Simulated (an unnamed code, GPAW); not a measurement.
# NiHS2 (model structure): what the settings do to the optical spectrum

Aim: to see which settings the spectrum of NiHS2 (model structure) depends on. The cell was made here by substitution or stacking, whether or not such a phase is known. The cell is first relaxed with the unnamed code.

Main program and level: GPAW 26.7.0; DFT, LDA, plane-wave PAW (GPAW data sets), scalar-relativistic, RPA, optical limit.

Most raw output is cut from this account.

**1. Set-up**

The cell holds 4 atoms: 1 Ni, 2 S and 1 H. Its edges and angles: a = 3.707 Å, b = 3.707 Å, c = 31.244 Å, α = 90.0°, β = 90.0°, γ = 60.0°. All O replaced by S in a single layer of NiHO2. Vacuum lies along c. The height across the vacuum is the one that the program set for its solve, not the one typed.

**2. Relaxation**

Spectra hang on bond lengths, so the cell is first brought to its minimum.

This step: DFT, LDA, plane-wave PAW, default files, scalar-relativistic, relaxation (unnamed code).

Input file input.yaml:

```yaml
crystal:
  lattice:
    - [3.7071127522, -2.9e-09, 0.0]
    - [1.8535563786, 3.2104538167, 0.0]
    - [0.0, 0.0, 18.99039193]
  atoms:
    - { symbol: Ni, position: [0.6666666667, 0.6666666667, 0.46700323], spin: 1.0 }
    - { symbol: S, position: [0.0, 0.0, 0.4020073] }
    - { symbol: S, position: [0.3333333333, 0.3333333333, 0.53354898] }
    - { symbol: H, position: [0.3333333333, 0.3333333333, 0.5979927] }
  periodic: [true, true, false]
magnetization:
  spin_polarized: true
kpoints:
  mp_grid: { grid: [7, 7, 1] }
scf:
  occupations: { method: fermi_dirac, width: 0.05 }
hamiltonian:
  xc: lda
output:
  forces: true
  stress: true
relax:
  f_tol: 0.02
  max_steps: 50
  cell: {}
```

Command:

```console
$ dft run input.yaml --threads 1 --pin off --max-ram 4096MiB --backend cpu --events-out ev --progress --plain --runs-dir out
```

Wall time 99 s (1 thread of Arm Neoverse V1, shared host); peak memory 0.51 GiB.

With the open boundary the program solves in a cell lengthened to 31.2 Å along the normal; volumes below are of that cell.

Step by step:

| step | energy less that of the first step (eV) | largest force component (eV/Å) | volume (Å³) |
| --- | --- | --- | --- |
| 1 | 0.0000 | 6.5896 | 371.85 |
| 2 | -0.8848 | 2.7458 | 355.73 |
| 3 | -1.2472 | 0.7223 | 321.14 |
| 4 | -1.3221 | 0.2808 | 305.04 |
| 5 | -1.3277 | 0.1162 | 305.01 |
| 6 | -1.3281 | 0.0127 | 304.41 |
| 7* | -1.3250 | 0.0112 | 304.41 |

Relaxation steps marked * repeat the geometry before them on a plane-wave basis chosen anew for their cell, so energy and pressure can jump there.

Forces are held to the 6 operations that the run works with; a distortion that breaks them can't arise in this run.

| cell as run | before | after | change |
| --- | --- | --- | --- |
| a (Å) | 3.707 | 3.354 | -9.5 % |
| b (Å) | 3.707 | 3.354 | -9.5 % |

The atoms that moved most (Å, along periodic axes as changes of fractional coordinates times the final cell, across vacuum about the mean position):

| atom | dx | dy | dz | length |
| --- | --- | --- | --- | --- |
| S3 | 0.000 | 0.000 | -0.147 | 0.147 |
| S2 | 0.000 | 0.000 | 0.071 | 0.071 |
| Ni1 | 0.000 | 0.000 | 0.057 | 0.057 |
| H4 | 0.000 | 0.000 | 0.019 | 0.019 |

The relaxed structure:

```
Ni S H
1.0
     3.35416    0.00000    0.00000
     1.67708    2.90479    0.00000
     0.00000    0.00000   31.24368
Ni S H
1 2 1
Direct
  0.66667 0.66667 0.28568
  0.00000 0.00000 0.24661
  0.33333 0.33333 0.31959
  0.33333 0.33333 0.36409
```

The relaxation ends with a largest force component of 0.011 eV/Å. No moment survives the cycle: this start ends non-magnetic.

**3. Ground state**

First the ground state: is it a metal or has it a gap?

This step: DFT, LDA, plane-wave PAW (GPAW data sets), scalar-relativistic, ground state (GPAW 26.7.0).

The cell differs from the one that the last finished run ended in (c 31.244 → 18.990 Å).

Input file gs.py:

```python
from ase import Atoms
from ase.dft.bandgap import bandgap
from gpaw import GPAW, PW, FermiDirac

atoms = Atoms(['Ni', 'S', 'S', 'H'],
              cell=[[3.354162371586, -0.000000002628, 0.000000000000],
                    [1.677081188069, 2.904789820898, 0.000000000000],
                    [0.000000000000, 0.000000000000, 18.990391930000]],
              scaled_positions=[[0.666666666667, 0.666666666667, 0.467639331400],
                                [1.000000000000, 0.000000000000, 0.403366780600],
                                [0.333333333333, 0.333333333333, 0.523422554900],
                                [0.333333333333, 0.333333333333, 0.596633219400]],
              pbc=[True, True, False])
atoms.set_initial_magnetic_moments([1.0, 0.0, 0.0, 0.0])
atoms.calc = GPAW(mode=PW(450), xc='LDA', kpts={'size': (8, 8, 1), 'gamma': True},
                  occupations=FermiDirac(0.05), maxiter=150, txt='gs.txt')
print('energy (eV)', atoms.get_potential_energy())
print('Fermi level (eV)', atoms.calc.get_fermi_level())
print('valence electrons', atoms.calc.get_number_of_electrons())
print('gap (eV)', bandgap(atoms.calc, output=None)[0])
print('direct gap (eV)', bandgap(atoms.calc, direct=True, output=None)[0])
print('moments', atoms.get_magnetic_moments().round(3).tolist())
atoms.calc.write('gs.gpw')
```

Command:

```console
$ OMP_NUM_THREADS=1 python gs.py
```

Numbers from this step:

```
energy       : -21.56 eV
Fermi energy : -1.334 eV
electrons    : 29
```

There are states at the Fermi level within the smearing, so the occupations stay smeared and the carriers get a Drude term.

**4. Bands for the response**

The response needs many more empty bands than the density does.

This step: DFT, LDA, plane-wave PAW (GPAW data sets), scalar-relativistic, bands at fixed density (GPAW 26.7.0).

Input file nscf.py:

```python
from ase.dft.bandgap import bandgap
from gpaw import GPAW, FermiDirac

calc = GPAW('gs.gpw').fixed_density(kpts={'size': (24, 24, 1), 'gamma': True}, nbands=59, convergence={'bands': 53},
                                    occupations=FermiDirac(0.05), txt='nscf.txt')
print('gap (eV)', bandgap(calc, output=None)[0])
print('direct gap (eV)', bandgap(calc, direct=True, output=None)[0])
print('top band over the Fermi level (eV)', min(calc.get_eigenvalues(kpt=k)[52] for k in range(len(calc.get_ibz_k_points()))) - calc.get_fermi_level())
calc.write('full.gpw', mode='all')
```

Command:

```console
$ OMP_NUM_THREADS=1 python nscf.py
```

**5. Dielectric function, RPA**

Local fields let the induced charge screen the field inside the cell, which as a rule lowers ε, most along directions where the density is uneven.

This step: DFT, LDA, plane-wave PAW (GPAW data sets), scalar-relativistic, RPA, optical limit (GPAW 26.7.0).

Input file df.py:

```python
from gpaw.response.df import DielectricFunction

df = DielectricFunction('full.gpw', frequencies={'type': 'nonlinear', 'domega0': 0.03, 'omega2': 8},
                        ecut=80,
                        eta=0.1,
                        nbands=53,
                        truncation='2D',
                        rate=0.03,
                        txt='df.txt')
for direction in ['x', 'z']:
    df.get_polarizability(xc='RPA', direction=direction, filename=f'df_{direction}.csv')
```

Command:

```console
$ OMP_NUM_THREADS=1 python df.py
```

Numbers from this step:

| Quantity | Value |
| --- | --- |
| strongest absorbance peak | 7.972 eV |
| peak absorbance | 11.42 % |

The absorbance of the free sheet, E ∥ x has structure finer than the step of the table below, so its rows give means over 0.5 eV, whole bins alone (the curve runs from 0.305 to 15.0 eV). Peaks (eV: height): 0.49: 9.76, 1.56: 5.78, 2.21: 7.07, 3.59: 6.63, 6.33: 7.45, 7.97: 11.4, 11.10: 9.90.

Absorbance of the free sheet, E ∥ x against photon energy; means over each step:

photon energy (eV), absorbance of the free sheet, E ∥ x (%) and a bar from the least value:
```
      1.0        2.7 
      1.5        4.7 ########
      2.0        5.4 ##########
      2.5        5.8 ############
      3.0        5.5 ###########
      3.5        6.2 #############
      4.0        4.6 #######
      4.5        3.4 ###
      5.0        4.0 #####
      5.5        5.1 #########
      6.0        5.6 ###########
      6.5        6.5 ##############
      7.0        5.7 ###########
      7.5        7.3 #################
      8.0       10.7 ##############################
      8.5        8.4 ######################
      9.0        8.0 ####################
      9.5        8.5 ######################
     10.0        8.6 ######################
     10.5        8.6 ######################
     11.0        9.2 ########################
     11.5        9.2 ########################
     12.0        7.8 ###################
     12.5        7.7 ###################
     13.0        6.5 ##############
     13.5        6.3 #############
     14.0        6.2 #############
     14.5        5.5 ###########
```

**6. Carrier damping, 0.01 eV**

The Drude term's damping is changed.

df.py, as its differences from that of step 5:

```diff
@@ -7,5 +7,5 @@
                         truncation='2D',
-                        rate=0.03,
+                        rate=0.01,
                         txt='df.txt')
-for direction in ['x', 'z']:
+for direction in ['x']:
     df.get_polarizability(xc='RPA', direction=direction, filename=f'df_{direction}.csv')
```

Command:

```console
$ OMP_NUM_THREADS=1 python df.py
```

The absorbance of the free sheet has structure finer than the step of the table below, so its rows give means over 0.25 eV, whole bins alone (the curve runs from 0.305 to 15.0 eV). Peaks (eV: height): base run 0.492: 9.76, 1.556: 5.78, 2.206: 7.07, 3.594: 6.63, 6.334: 7.45, 7.966: 11.4, 11.103: 9.90; carrier damping, 0.01 eV 0.492: 9.13, 1.556: 5.71, 2.206: 7.04, 3.594: 6.61, 6.334: 7.44, 7.966: 11.4, 11.103: 9.90.

The runs together. Table of absorbance of the free sheet by photon energy; means over each step:

```csv
photon energy (eV),base run (%),"carrier damping, 0.01 eV (%)"
0.50,8.70,8.03
0.75,4.31,3.99
1.00,2.39,2.21
1.25,2.88,2.76
1.50,5.23,5.15
1.75,4.74,4.68
2.00,5.14,5.10
2.25,6.80,6.76
2.50,5.44,5.41
2.75,5.60,5.57
3.00,5.50,5.48
3.25,5.58,5.57
3.50,6.37,6.35
3.75,5.73,5.72
4.00,4.58,4.57
4.25,3.81,3.80
4.50,3.33,3.32
4.75,3.51,3.51
5.00,4.00,3.99
5.25,4.81,4.80
5.50,5.07,5.06
5.75,5.41,5.40
6.00,5.24,5.23
6.25,7.04,7.04
6.50,6.42,6.42
6.75,5.53,5.53
7.00,5.74,5.74
7.25,5.97,5.97
7.50,7.15,7.15
7.75,9.63,9.63
8.00,11.2,11.2
8.25,9.30,9.30
8.50,8.29,8.28
8.75,8.32,8.32
9.00,7.94,7.94
9.25,7.99,7.99
9.50,8.67,8.67
9.75,8.53,8.52
10.00,8.61,8.61
10.25,8.78,8.78
10.50,8.66,8.66
10.75,8.43,8.43
11.00,9.28,9.28
11.25,9.46,9.46
11.50,9.30,9.30
11.75,8.57,8.57
12.00,7.75,7.74
12.25,7.54,7.54
12.50,7.71,7.71
12.75,7.36,7.36
13.00,6.39,6.38
13.25,6.06,6.06
13.50,6.33,6.33
13.75,6.33,6.33
14.00,6.24,6.24
14.25,5.71,5.71
14.50,5.51,5.51
14.75,5.46,5.46
```

The strongest peak stays at 7.97 eV.

**7. Broadening, 0.5 eV**

Only the lines' width or shape changes, not the transitions.

df.py, as its differences from that of step 6:

```diff
@@ -4,6 +4,6 @@
                         ecut=80,
-                        eta=0.1,
+                        eta=0.5,
                         nbands=53,
                         truncation='2D',
-                        rate=0.01,
+                        rate=0.03,
                         txt='df.txt')
```

Command:

```console
$ OMP_NUM_THREADS=1 python df.py
```

Numbers from this step:

```
strongest absorbance peak : 11.17 eV
peak absorbance           : 8.582 %
```

The absorbance of the free sheet has structure finer than the step of the table below, so its rows give means over 0.25 eV, whole bins alone (the curve runs from 0.305 to 15.0 eV). Peaks (eV: height): base run 0.492: 9.76, 1.556: 5.78, 2.206: 7.07, 3.594: 6.63, 6.334: 7.45, 7.966: 11.4, 11.103: 9.90; broadening, 0.5 eV 3.426: 5.37, 11.177: 8.58.

The runs together. Absorbance of the free sheet against photon energy; means over each step:

```csv
photon energy (eV),base run (%),"broadening, 0.5 eV (%)"
0.50,8.70,3.55
0.75,4.31,3.66
1.00,2.39,3.52
1.25,2.88,3.61
1.50,5.23,4.01
1.75,4.74,4.41
2.00,5.14,4.78
2.25,6.80,5.10
2.50,5.44,5.22
2.75,5.60,5.25
3.00,5.50,5.29
3.25,5.58,5.34
3.50,6.37,5.35
3.75,5.73,5.18
4.00,4.58,4.84
4.25,3.81,4.52
4.50,3.33,4.32
4.75,3.51,4.33
5.00,4.00,4.50
5.25,4.81,4.78
5.50,5.07,5.05
5.75,5.41,5.32
6.00,5.24,5.60
6.25,7.04,5.91
6.50,6.42,6.05
6.75,5.53,6.09
7.00,5.74,6.28
7.25,5.97,6.67
7.50,7.15,7.31
7.75,9.63,8.05
8.00,11.2,8.50
8.25,9.30,8.47
8.50,8.29,8.27
8.75,8.32,8.12
9.00,7.94,8.06
9.25,7.99,8.08
9.50,8.67,8.17
9.75,8.53,8.25
10.00,8.61,8.31
10.25,8.78,8.36
10.50,8.66,8.39
10.75,8.43,8.44
11.00,9.28,8.54
11.25,9.46,8.56
11.50,9.30,8.44
11.75,8.57,8.17
12.00,7.75,7.85
12.25,7.54,7.59
12.50,7.71,7.37
12.75,7.36,7.10
13.00,6.39,6.78
13.25,6.06,6.54
13.50,6.33,6.39
13.75,6.33,6.27
14.00,6.24,6.11
14.25,5.71,5.91
14.50,5.51,5.73
14.75,5.46,5.57
```

The strongest peak, at 7.97 eV before, now lies at 11.2 eV.

**8. Fewer bands**

Transitions reach only as high as the empty bands summed, and the bands left out also lower the static response.

df.py, as its differences from that of step 7:

```diff
@@ -4,4 +4,4 @@
                         ecut=80,
-                        eta=0.5,
-                        nbands=53,
+                        eta=0.1,
+                        nbands=27,
                         truncation='2D',
```

Command:

```console
$ OMP_NUM_THREADS=1 python df.py
```

Read-outs, printed or worked out from the files:

| Item | Value |
| --- | --- |
| strongest absorbance peak | 2.221 eV |
| peak absorbance | 7.027 % |

The runs together. The absorbance of the free sheet by photon energy; read off at these points:

```
photon energy (eV)  base run (%)  fewer bands (%)
             0.500          9.71             9.71
             0.750          4.01             4.01
             1.000          2.29             2.28
             1.250          2.84             2.82
             1.500          5.56             5.51
             1.750          4.57             4.54
             2.000          4.93             4.87
             2.206          7.07             7.01
             2.250          7.01             6.98
             2.500          5.22             5.22
             2.750          5.60             5.58
             3.000          5.51             5.51
             3.250          5.59             5.59
             3.500          6.39             6.40
             3.750          5.81             5.88
             4.000          4.65             4.73
             4.250          3.77             3.85
             4.500          3.27             3.34
             4.750          3.51             3.56
             5.000          4.00             4.04
             5.250          4.87             4.94
             5.500          4.98             5.03
             5.750          5.48             5.54
             6.000          5.10                -
             6.250          7.26                -
             6.334          7.45                -
             6.500          6.33                -
             6.750          5.56                -
             7.000          5.75                -
             7.250          5.80                -
             7.500          7.10                -
             7.750          9.64                -
             7.966          11.4                -
             8.000          11.4                -
             8.250          9.18                -
             8.500          8.24                -
             8.750          8.46                -
             9.000          7.94                -
             9.250          7.83                -
             9.500          8.76                -
             9.750          8.53                -
            10.000          8.59                -
            10.250          8.70                -
            10.500          8.65                -
            10.750          8.37                -
            11.000          9.30                -
            11.103          9.90                -
            11.250          9.41                -
            11.500          9.35                -
            11.750          8.52                -
            12.000          7.76                -
            12.250          7.53                -
            12.500          7.65                -
            12.750          7.45                -
            13.000          6.33                -
            13.250          5.93                -
            13.500          6.38                -
            13.750          6.32                -
            14.000          6.27                -
            14.250          5.68                -
            14.500          5.52                -
            14.750          5.46                -
```

Against step 5 (now bands 27), the peak absorbance goes from 11.4 % to 7.03 %.

**9. Outcome**

| Quantity | Value |
| --- | --- |
| strongest absorbance peak | 7.97 eV |
| peak absorbance | 11.4 % |

**Reading.** In the base run the highest peak of the absorbance, the carriers’ rise at the lowest energies apart, is 11.4 % of normally incident light, at 7.97 eV (E ∥ x, up to 15 eV). The carriers' damping of 0.03 eV is typed, not computed; it shapes the response at the lowest energies. The magnetic state comes from one start and need not be the lowest. The sum runs over mesh points, so small or evenly spaced maxima can still be ripples of the mesh. GPAW gives the polarisability directly, with the Coulomb interaction cut off across the sheet. In this version of GPAW the matrix elements of the optical limit are incomplete, which can lower ε − 1 by up to a tenth where first-row anions or d states rule, and shift it by more in d metals. GPAW's carrier term has the form −ωp²/(ω + i·rate)², which damps like twice the rate and fails at low energy, so the curves leave the lowest energies out.

[Machine, clock and banner lines and Python warnings are left out of the logs.]

[Logs are printed without paths, hosts, clocks, repeated set-up lines and the standing remarks that a program may print on its own settings, such as how far it seeks lower states.]

[Hosts, paths, dates, database ids (printed as entryN), source tags and the programs' standing remarks are cut or masked in the printed files.]
